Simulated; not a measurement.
# CdF2 (Fm-3m): G0W0 on DFT+U starts

Aim: G0W0 for CdF2 (Fm-3m) as the U on Cd d of the start is raised.

Method: G0W0 on a series of starts, plane waves, PAW.

## 1. The structure

The structure is cubic, space group Fm-3m (No. 225). The conventional cell has a = 5.388 Å, b = 5.388 Å, c = 5.388 Å, α = 90.00°, β = 90.00°, γ = 90.00°. Nearest to Cd lie 8 F at 2.33 Å. Nearest to F lie 4 Cd at 2.33 Å. Farther neighbours and most contacts between anions are not listed.

The cell and positions come from the Crystallography Open Database and are kept as given unless a step says otherwise.

## 2. Start PBE

G0W0 replaces the xc potential by the self-energy, built once from these orbitals. Only a window of levels is corrected, while the sums run over the empty bands that the input names. This step takes PAW set soft_1 files.

This step: G0W0 on PBE, plane waves, PAW; PAW set soft_1.

The input, input.yaml:

```yaml
crystal:
  lattice:
    - [0.0, 2.694, 2.694]
    - [2.694, 0.0, 2.694]
    - [2.694, 2.694, 0.0]
  atoms:
    - { symbol: Cd, position: [0.0, 0.0, 0.0] }
    - { symbol: F, position: [0.25, 0.25, 0.25] }
    - { symbol: F, position: [0.75, 0.75, 0.75] }
kpoints:
  mp_grid: { grid: [6, 6, 6] }
hamiltonian:
  xc: pbe
  pseudopotentials: { kind: paw, paw: { folder: soft_1 } }
scf:
  occupations: { method: fixed }
gw:
  n_empty_bands: 163
  ecut_chi: 150.0
  qp_bands: [v2, c2]
  qp_kpoints: band_edges
  screening: { model: contour_deformation }
```

The run is started by

```console
$ dft run input.yaml --threads 2 --pin off --max-ram 92160MiB --backend cuda --events-out ev --progress --plain --runs-dir out --devices 1 --max-vram 13GiB
```

Numbers of over 12 decimals in the logs are rounded to 6 here.

What it wrote:

```text
GPUs: using 1 of 1 available (devices: 1).
Engine: dft, x86_64-unknown-linux-gnu
Pseudopotentials: kind: paw
Pseudopotential: Cd, paw, valence charge 20, recommended cutoff 420 eV (normal), soft_1/Cd.paw
Pseudopotential: F, paw, valence charge 7, recommended cutoff 420 eV (normal), soft_1/F.paw
Functional definition: PBE
  parameter kappa = 0.804
  parameter beta = 0.066725
  exchange = pbe_x(kappa = kappa, mu = beta*pi^2/3)
  correlation = pbe_c(beta = beta)
device memory: the entry about to start is reckoned to put 0.5 GiB on a device that reports 44.8 GiB free (of which the cap on the GPU budget leaves the run 13.0 GiB)
GPU FFT provider: cuFFT
GPU libraries: cuBLAS 13.8.2, cuFFT 12.4.0, cuSOLVER 12.3.4
Crystal: 3 atoms, lattice volume = 39.104 Å³
Basis set: ecut = 420 eV, 749 PW (Γ)
Bands: 21, of which v1, the nominal top of the filled ones, is band 17 counted from 1 (16 counted from 0)
Symmetry: 48 space group operations
Space group: Fm-3m (ITA 225), of the structure as read, at distance tolerance 3.4e-5 Å
k-points: 16 of 216
Non-local potential: Cd, projectors of the file, l = 0: 3, l = 1: 2, l = 2: 2, l = 3: 1
Non-local potential: F, projectors of the file, l = 0: 2, l = 1: 2, l = 2: 1
PAW form: soft (Blöchl's): semilocal exchange-correlation on the pseudo side does not see the compensation charge
PAW one-centre angular grid: Cd, 590 points (default); XC on 64 Gauss nodes
PAW one-centre angular grid: F, 110 points (default); XC on 64 Gauss nodes
Initial density: superposition of atomic densities (chi_scale 0.1, normalization cell, long waves kept (reshape's long-wave potential 0.00 eV rms))
Initial wavefunctions: pseudopotential atomic-orbital guess
GPU buffer pool allocated for 19683 grid points (all kernels)
GPU transforms: local potential and band sums: pruned to the plane-wave sphere, on 25×25×25
Functional: x = pbe(κ = 0.804, μ = 0.219515), c = pbe(β = 0.066725)
SCF iter   1: F=—  HF=-9877.399067 eV  |F-HF|=—  |Δ(HF+E_count)|=         —  Δρ=2.13e-1  dr2=1.54e1  ethr=3.10e-3  ⟨swp⟩=4.8  Hψ=1266  notcnv=0  defer=27
preconditioner: auto → none  [insulator: Δε(μ)=0.274 eV  Ē_g=17.319 eV  n_scr=14 (ndim 8)  ℏωp=30.3 eV  f_vac=0.099  ε∞_Penn≈4.1]
SCF iter   2: F=—  HF=-9873.510889 eV  |F-HF|=—  |Δ(HF+E_count)|=    3.89e0  Δρ=1.34e-1  dr2=4.31e0  ethr=3.10e-3  ⟨swp⟩=3.9  Hψ=938  notcnv=0  defer=30
SCF iter   3: F=—  HF=-9872.203602 eV  |F-HF|=—  |Δ(HF+E_count)|=    1.31e0  Δρ=2.07e-2  dr2=7.83e-2  ethr=3.10e-3  ⟨swp⟩=2.9  Hψ=751  notcnv=0  defer=2
SCF iter   4: F=—  HF=-9872.209860 eV  |F-HF|=—  |Δ(HF+E_count)|=   6.26e-3  Δρ=6.02e-3  dr2=4.62e-3  ethr=2.30e-4  ⟨swp⟩=2.9  Hψ=733  notcnv=0  defer=30
SCF iter   5: F=—  HF=-9872.213565 eV  |F-HF|=—  |Δ(HF+E_count)|=   3.70e-3  Δρ=5.62e-4  dr2=8.73e-5  ethr=1.36e-5  ⟨swp⟩=2.0  Hψ=626  notcnv=0  defer=30
SCF iter   6: F=—  HF=-9872.213652 eV  |F-HF|=—  |Δ(HF+E_count)|=   8.70e-5  Δρ=3.51e-4  dr2=3.65e-5  ethr=2.57e-7  ⟨swp⟩=2.0  Hψ=642  notcnv=0  defer=30
SCF iter   7: F=—  HF=-9872.213641 eV  |F-HF|=—  |Δ(HF+E_count)|=   1.05e-5  Δρ=7.90e-5  dr2=1.91e-6  ethr=1.07e-7  ⟨swp⟩=2.9  Hψ=549  notcnv=0  defer=20
SCF iter   8: F=-9872.213641 eV  HF=-9872.213641 eV  |F-HF|=2.03e-8  |Δ(HF+E_count)|=   5.08e-7  Δρ=9.87e-6  dr2=3.04e-8  ethr=2.94e-10  ⟨swp⟩=3.6  Hψ=1336  notcnv=0
SCF 1 converged in 8 iterations: F = -9872.213641 eV  dr2 = 3.04e-8
[...]
device memory: the entry about to start is reckoned to put 0.6 GiB on a device that reports 45.4 GiB free (of which the cap on the GPU budget leaves the run 13.0 GiB)
NSCF: frozen V_eff on 16 k-points, pencils in batches of 32, up to order 84
[...]
device memory: the entry about to start is reckoned to put 1.6 GiB on a device that reports 44.6 GiB free (of which the cap on the GPU budget leaves the run 13.0 GiB)
NSCF: frozen V_eff on 16 k-points
G₀W₀ screening: q 1/16
[... further progress lines ...]
device memory: the entry about to start is reckoned to put 0.3 GiB on a device that reports 44.6 GiB free (of which the cap on the GPU budget leaves the run 13.0 GiB)
NSCF: frozen V_eff on 1 k-points
device memory: the entry about to start is reckoned to put 0.3 GiB on a device that reports 44.6 GiB free (of which the cap on the GPU budget leaves the run 13.0 GiB)
NSCF: frozen V_eff on 1 k-points
SCF converged after 8 iterations
Free energy (F): -9872.213641 eV
Harris-Foulkes:  -9872.213641 eV  (|F-HF|=2.03e-8)
Internal energy: -9872.213641 eV  (E = F + TS)
E sigma→0 (E₀):  -9872.213641 eV
Fermi energy:    6.410965 eV
--- Per-component energies (eV) ---
  E_band       = -481.016226
  E_kinetic    = 836.250349
  E_local      = -4266.744263  (includes V_loc(G=0)·N_el)
  E_nonlocal   = 298.647776
  E_hartree    = 1875.723788
  E_xc         = -309.689041
  E_vxc        = -392.429450  (∫ρ·V_xc dr)
  E_paw        = -4512.547625  (= ΣΔE_a)
  E_vpaw       = -708.199122  (= ΣTr[D̂ρ^β])
  E_aug_tail   = 0.002009  (compensation charges beyond the density's cutoff)
  E_ewald      = -3793.856633
  E_smearing   = -0.000000  (= −TS)
  E_closure    = 0.000000  (closes the sum)
  Σ components = -9872.213641   (vs F -9872.213641, Δ=0.00e0)
--- Band table (eV; the first three rows and the last of 16) ---
  k-point 0: bands = [... 13 lower, 5.4533, 5.9337, 5.9337, 5.9337, 9.5292, 19.1346, 19.1346, 19.1346]
  k-point 1: bands = [... 13 lower, 5.2711, 5.6952, 5.9540, 5.9540, 10.4932, 18.0313, 19.5333, 19.5333]
  k-point 2: bands = [... 13 lower, 4.8435, 4.8435, 6.0077, 6.0077, 12.3705, 16.5303, 20.4252, 20.4252]
  k-point 15: bands = [... 13 lower, 4.2288, 5.5936, 5.8483, 6.4110, 14.5083, 17.1123, 18.0259, 19.2636]
--- G₀W₀: contour deformation, 6 samples at zero and on the imaginary axis and 4 off it, 216 q-points, 163 empty bands' worth ---
  eigenvalues of the whole cell's RPA ε∞ on this k-mesh (on a slab, of 1 + 4πα/V) = 2.7676, 2.7676, 2.7676; static W/v taken at q = 0 is 0.361330
  bands read: the sum over 180 bands ends inside a degenerate multiplet in 2 slots, whose members it reads at an even weight; the widest, k=1: bands 180 to 181 (counted from 1) at 1/2 each
  gw.qp_kpoints: band_edges: 16 of 16 stored k-points solved, in 1 pass; an edge of the gap read off the rows below is read off those points alone
    ik  band        ε_KS         Σx   Σc(E_QP)       V_xc       Z   E_QP_lin       E_QP  E_QP is
     0    16      5.9337   -35.0524     5.7680   -27.6297  0.7732     4.2339     4.2790  root
     0    17      5.9337   -35.0524     5.7680   -27.6297  0.7732     4.2339     4.2790  root
     0    18      9.5292    -9.2559    -3.6942   -13.7586  0.8570    10.3418    10.3376  root
     0    19     19.1346    -5.4741    -4.6089   -11.0260  0.8424    20.0879    20.0776  root
     1    16      5.9540   -34.5038     5.7893   -27.0976  0.7703     4.2938     4.3371  root
     1    17      5.9540   -34.5038     5.7893   -27.0976  0.7703     4.2938     4.3371  root
     1    18     10.4932   -11.2331    -3.3719   -15.5210  0.8446    11.4149    11.4092  root
     1    19     18.0313    -6.1342    -4.4400   -11.5047  0.8362    18.9689    18.9618  root
     2    16      6.0077   -34.2796     5.8002   -26.8846  0.7691     4.3708     4.4129  root
     2    17      6.0077   -34.2796     5.8002   -26.8846  0.7691     4.3708     4.4129  root
     2    18     12.3705   -12.5937    -3.5430   -17.3338  0.8299    13.5814    13.5675  root
     2    19     16.5303    -7.7873    -4.0933   -12.8624  0.8324    17.5213    17.5121  root
     3    16      6.0356   -34.3253     5.7983   -26.9337  0.7693     4.4003     4.4423  root
     3    17      6.0356   -34.3253     5.7983   -26.9337  0.7693     4.4003     4.4423  root
[...]
14    19     16.7609    -8.2694    -3.8891   -13.0885  0.8284    17.6961    17.6908  root
    15    16      5.8483   -31.9864     6.1605   -24.3668  0.7494     4.3500     4.3892  root
    15    17      6.4110   -33.4992     5.8884   -26.1523  0.7632     4.9191     4.9526  root
    15    18     14.5083   -12.3589    -4.4090   -18.3170  0.8176    16.0895    16.0574  root
    15    19     17.1123    -8.2097    -4.3675   -13.6512  0.8301    18.2020    18.1863  root
```

Wall time 19 s (1 × NVIDIA H100 80GB HBM3 (shared by 6 runs) with 2 threads of AMD EPYC 7R13 (Zen 3), shared host); peak memory 1.2 GiB.

Reading the cycles: dr2 is the Hartree energy of the density residual (eV), the measure of convergence; HF is the Harris–Foulkes estimate of the energy, which meets the free energy F at convergence.

Numbers from this step:

- bands summed: 180
- RPA ε∞ on this mesh (eigenvalues): 2.768, 2.768, 2.768
- plane waves in the screening matrix: 169
- q-points in the mesh: 216
- G0W0 gap on the mesh: 5.385 eV
- k of the valence top: 0.1667, -0.5, -0.3333
- k of the conduction bottom: 0, 0, 0
- starting gap on the mesh: 3.118 eV
- Z at the valence top: 0.7632
- Z at the conduction bottom: 0.8570
- least direct G0W0 gap on the computed points: 6.059 eV

The gap on the mesh goes from 3.12 eV to 5.39 eV, a correction of +2.27 eV. Between the two edge states, bare exchange in place of the xc potential would open the gap by 11.85 eV, and correlation takes back 9.58 eV.

## 3. Start PBE+U(Cd-d,3)

A Hubbard term shifts the chosen shell in the start, and with it the screening and the orbitals.

This step: G0W0 on PBE+U, plane waves, PAW; PAW set soft_1.

input.yaml, as its differences from that of step 2:

```diff
@@ -13,2 +13,5 @@
   xc: pbe
+  hubbard:
+    projectors: ortho-atomic
+    sites: [{ species: Cd, l: d, u_eff: 3.0 }]
   pseudopotentials: { kind: paw, paw: { folder: soft_1 } }
```

What it wrote:

```text
GPUs: using 1 of 1 available (devices: 1).
[...]
GPU FFT provider: cuFFT
GPU libraries: cuBLAS 13.8.2, cuFFT 12.4.0, cuSOLVER 12.3.4
Crystal: 3 atoms, lattice volume = 39.104 Å³
Basis set: ecut = 420 eV, 749 PW (Γ)
Bands: 21, of which v1, the nominal top of the filled ones, is band 17 counted from 1 (16 counted from 0)
[... 1 set-up line left out ...]
[...]
k-points: 16 of 216
[...]
GPU buffer pool allocated for 19683 grid points (all kernels)
[...]
SCF iter   1: F=—  HF=-9877.323823 eV  |F-HF|=—  |Δ(HF+E_count)|=         —  Δρ=2.12e-1  dr2=1.52e1  ethr=3.10e-3  ⟨swp⟩=4.8  Hψ=1266  notcnv=0  defer=27
[...]
SCF iter   8: F=-9872.204413 eV  HF=-9872.204413 eV  |F-HF|=1.68e-8  |Δ(HF+E_count)|=   4.77e-7  Δρ=8.67e-6  dr2=2.49e-8  ethr=2.94e-10  ⟨swp⟩=3.0  Hψ=1367  notcnv=0
SCF 1 converged in 8 iterations: F = -9872.204413 eV  dr2 = 2.49e-8
[...]
0    16      5.6082   -33.9502     5.7894   -26.7304  0.7669     4.1445     4.1779  root
     0    17      5.6082   -33.9502     5.7894   -26.7304  0.7669     4.1445     4.1779  root
     0    18      9.5283    -9.2550    -3.6784   -13.7605  0.8588    10.3597    10.3554  root
     0    19     19.1334    -5.4735    -4.5801   -11.0275  0.8449    20.1173    20.1073  root
     1    16      5.6993   -33.2314     5.8408   -25.9551  0.7631     4.2291     4.2639  root
     1    17      5.6993   -33.2314     5.8408   -25.9551  0.7631     4.2291     4.2639  root
     1    18     10.4917   -11.2212    -3.3578   -15.5145  0.8464    11.4332    11.4273  root
     1    19     18.0297    -6.1291    -4.4153   -11.5021  0.8389    18.9959    18.9874  root
[...]
15    16      5.8497   -31.9844     6.1386   -24.3659  0.7513     4.3306     4.3698  root
    15    17      6.2982   -33.0578     5.9039   -25.7628  0.7614     4.8769     4.9072  root
    15    18     14.5065   -12.3543    -4.3826   -18.3135  0.8198    16.1155    16.0830  root
    15    19     17.1117    -8.2098    -4.3429   -13.6516  0.8305    18.2241    18.2106  root
[key lines of the parts left out:]
SCF converged after 8 iterations
Free energy (F): -9872.204413 eV
Fermi energy:    6.298203 eV
```

Run time: 23 s. Hardware: 1 × NVIDIA H100 80GB HBM3 (shared by 6 runs) with 2 threads; peak memory 1.1 GiB.

This step gave:

```yaml
bands_summed: 180
rpa_eps_infinity_on_this_mesh_eigenvalues: 2.739, 2.739, 2.739
plane_waves_in_the_screening_matrix: 169
q_points_in_the_mesh: 216
g0w0_gap_on_the_mesh: 5.448 eV
k_of_the_valence_top: 0.1667, -0.5, -0.3333
k_of_the_conduction_bottom: 0, 0, 0
starting_gap_on_the_mesh: 3.230 eV
z_at_the_valence_top: 0.7614
z_at_the_conduction_bottom: 0.8588
least_direct_g0w0_gap_on_the_computed_points: 6.177 eV
```

Against the run with 6×6×6 mesh, 163 empty bands, screening to 150 eV, PAW set soft_1 files on PBE, the gap moves by +0.06 eV, while the start moved by +0.11 eV.

## 4. Start PBE+U(Cd-d,4)

input.yaml, as its differences from that of step 3:

```diff
@@ -15,3 +15,3 @@
     projectors: ortho-atomic
-    sites: [{ species: Cd, l: d, u_eff: 3.0 }]
+    sites: [{ species: Cd, l: d, u_eff: 4.0 }]
   pseudopotentials: { kind: paw, paw: { folder: soft_1 } }
```

What it wrote:

```text
GPUs: using 1 of 1 available (devices: 1).
[...]
GPU FFT provider: cuFFT
GPU libraries: cuBLAS 13.8.2, cuFFT 12.4.0, cuSOLVER 12.3.4
Crystal: 3 atoms, lattice volume = 39.104 Å³
Basis set: ecut = 420 eV, 749 PW (Γ)
Bands: 21, of which v1, the nominal top of the filled ones, is band 17 counted from 1 (16 counted from 0)
[... 1 set-up line left out ...]
[...]
k-points: 16 of 216
[...]
1    19     18.0292    -6.1278    -4.4078   -11.5014  0.8396    19.0038    18.9950  root
[...]
15    16      5.8501   -31.9838     6.1323   -24.3656  0.7518     4.3250     4.3643  root
    15    17      6.2718   -32.9603     5.9089   -25.6675  0.7611     4.8580     4.8879  root
    15    18     14.5058   -12.3532    -4.3747   -18.3126  0.8204    16.1233    16.0906  root
    15    19     17.1115    -8.2099    -4.3355   -13.6518  0.8307    18.2311    18.2178  root
[key lines of the parts left out:]
SCF converged after 8 iterations
Free energy (F): -9872.201632 eV
Fermi energy:    6.271807 eV
```

It took 17 s on 1 × NVIDIA H100 80GB HBM3 (shared by 6 runs) with 2 threads; peak memory 1.1 GiB.

Numbers from this step:

```
bands summed                                 : 180
RPA ε∞ on this mesh (eigenvalues)            : 2.731, 2.731, 2.731
plane waves in the screening matrix          : 169
G0W0 gap on the mesh                         : 5.473 eV
k of the valence top                         : 0.1667, -0.5, -0.3333
k of the conduction bottom                   : 0, 0, 0
starting gap on the mesh                     : 3.256 eV
least direct G0W0 gap on the computed points : 6.228 eV
```

Against the run with 6×6×6 mesh, 163 empty bands, screening to 150 eV, PAW set soft_1 files on PBE+U(Cd-d,3), the gap moves by +0.02 eV, while the start moved by +0.03 eV.

## 5. Start PBE+U(Cd-d,6)

input.yaml, as its differences from that of step 4:

```diff
@@ -15,3 +15,3 @@
     projectors: ortho-atomic
-    sites: [{ species: Cd, l: d, u_eff: 4.0 }]
+    sites: [{ species: Cd, l: d, u_eff: 6.0 }]
   pseudopotentials: { kind: paw, paw: { folder: soft_1 } }
```

What it wrote:

```text
GPUs: using 1 of 1 available (devices: 1).
[...]
GPU FFT provider: cuFFT
GPU libraries: cuBLAS 13.8.2, cuFFT 12.4.0, cuSOLVER 12.3.4
Crystal: 3 atoms, lattice volume = 39.104 Å³
Basis set: ecut = 420 eV, 749 PW (Γ)
Bands: 21, of which v1, the nominal top of the filled ones, is band 17 counted from 1 (16 counted from 0)
[... 1 set-up line left out ...]
[...]
k-points: 16 of 216
[...]
1    19     18.0281    -6.1254    -4.3939   -11.5003  0.8406    19.0182    19.0091  root
[...]
15    16      5.8508   -31.9826     6.1209   -24.3650  0.7527     4.3147     4.3541  root
    15    17      6.2296   -32.8101     5.9174   -25.5125  0.7606     4.8197     4.8495  root
    15    18     14.5046   -12.3513    -4.3597   -18.3111  0.8214    16.1379    16.1046  root
    15    19     17.1111    -8.2102    -4.3221   -13.6522  0.8309    18.2435    18.2309  root
[key lines of the parts left out:]
SCF converged after 8 iterations
Free energy (F): -9872.196439 eV
Fermi energy:    6.229627 eV
```

Run time: 19 s. Hardware: 1 × NVIDIA H100 80GB HBM3 (shared by 6 runs) with 2 threads; peak memory 1.1 GiB.

Numbers from this step:

```yaml
bands_summed: 180
rpa_eps_infinity_on_this_mesh_eigenvalues: 2.716, 2.716, 2.716
plane_waves_in_the_screening_matrix: 169
g0w0_gap_on_the_mesh: 5.522 eV
k_of_the_valence_top: 0.1667, -0.5, -0.3333
k_of_the_conduction_bottom: 0, 0, 0
starting_gap_on_the_mesh: 3.298 eV
least_direct_g0w0_gap_on_the_computed_points: 6.424 eV
```

Against the run with 6×6×6 mesh, 163 empty bands, screening to 150 eV, PAW set soft_1 files on PBE+U(Cd-d,4), the gap moves by +0.05 eV, while the start moved by +0.04 eV.

## 6. The series

All with 6×6×6 mesh, 163 empty bands, screening to 150 eV, PAW set soft_1 files. Times are wall times on 1 × NVIDIA H100 80GB HBM3 (shared by 6 runs) with 2 threads of AMD EPYC 7R13 (Zen 3), shared host, good to a factor of about two.

| U on Cd d (eV) | starting gap (eV) | G0W0 gap (eV) | shift (eV) | mean RPA ε∞ | time |
| --- | --- | --- | --- | --- | --- |
| 0 | 3.12 | 5.39 | +2.27 | 2.77 | 19 s |
| 3 | 3.23 | 5.45 | +2.22 | 2.74 | 23 s |
| 4 | 3.26 | 5.47 | +2.22 | 2.73 | 17 s |
| 6 | 3.30 | 5.52 | +2.22 | 2.72 | 19 s |

## 7. Outcome

```json
{
 "PBE": "start 3.12 eV, G0W0 5.39 eV",
 "PBE+U(Cd-d,3)": "start 3.23 eV, G0W0 5.45 eV",
 "PBE+U(Cd-d,4)": "start 3.26 eV, G0W0 5.47 eV",
 "PBE+U(Cd-d,6)": "start 3.30 eV, G0W0 5.52 eV",
 "known limits": "not at the basis limit; d shell near the gap, gap tends to lie low; no spin-orbit coupling"
}
```

From 0 to 6 eV the starting gap changes by +0.18 eV and the G0W0 gap by +0.14 eV, while the mean ε∞ goes from 2.77 to 2.72. The correction stays positive over the whole series, so no start here reproduces itself. Bands and cutoff are finite, so the gap is not at the basis limit. The miss can reach some tenths of an eV and take either sign; the mesh is an error of its own. A d shell, filled or nearly so, lies near the gap. One-shot GW converges very slowly in bands there, not always from below, and on a semilocal start the gap tends to come out low; starts rich in exact exchange can overshoot instead. The many-body steps are scalar-relativistic: spin-orbit coupling is not in them.

[Paths, hosts, dates, memory and timing lines, banners, echoed tables and standing remarks are left out of the program output.]

[Logs are printed without paths, hosts, clocks, repeated set-up lines and the standing remarks that a program may print on its own settings, such as how far it seeks lower states.]

[Runs of the session that timed out or met a known fault of the program may be left out.]

[Cells called generated may have been cut or substituted from an entry of the Crystallography Open Database or the Materials Project.]

[Hosts, paths, dates, database ids (printed as entryN), source tags and the programs' standing remarks are cut or masked in the printed files.]
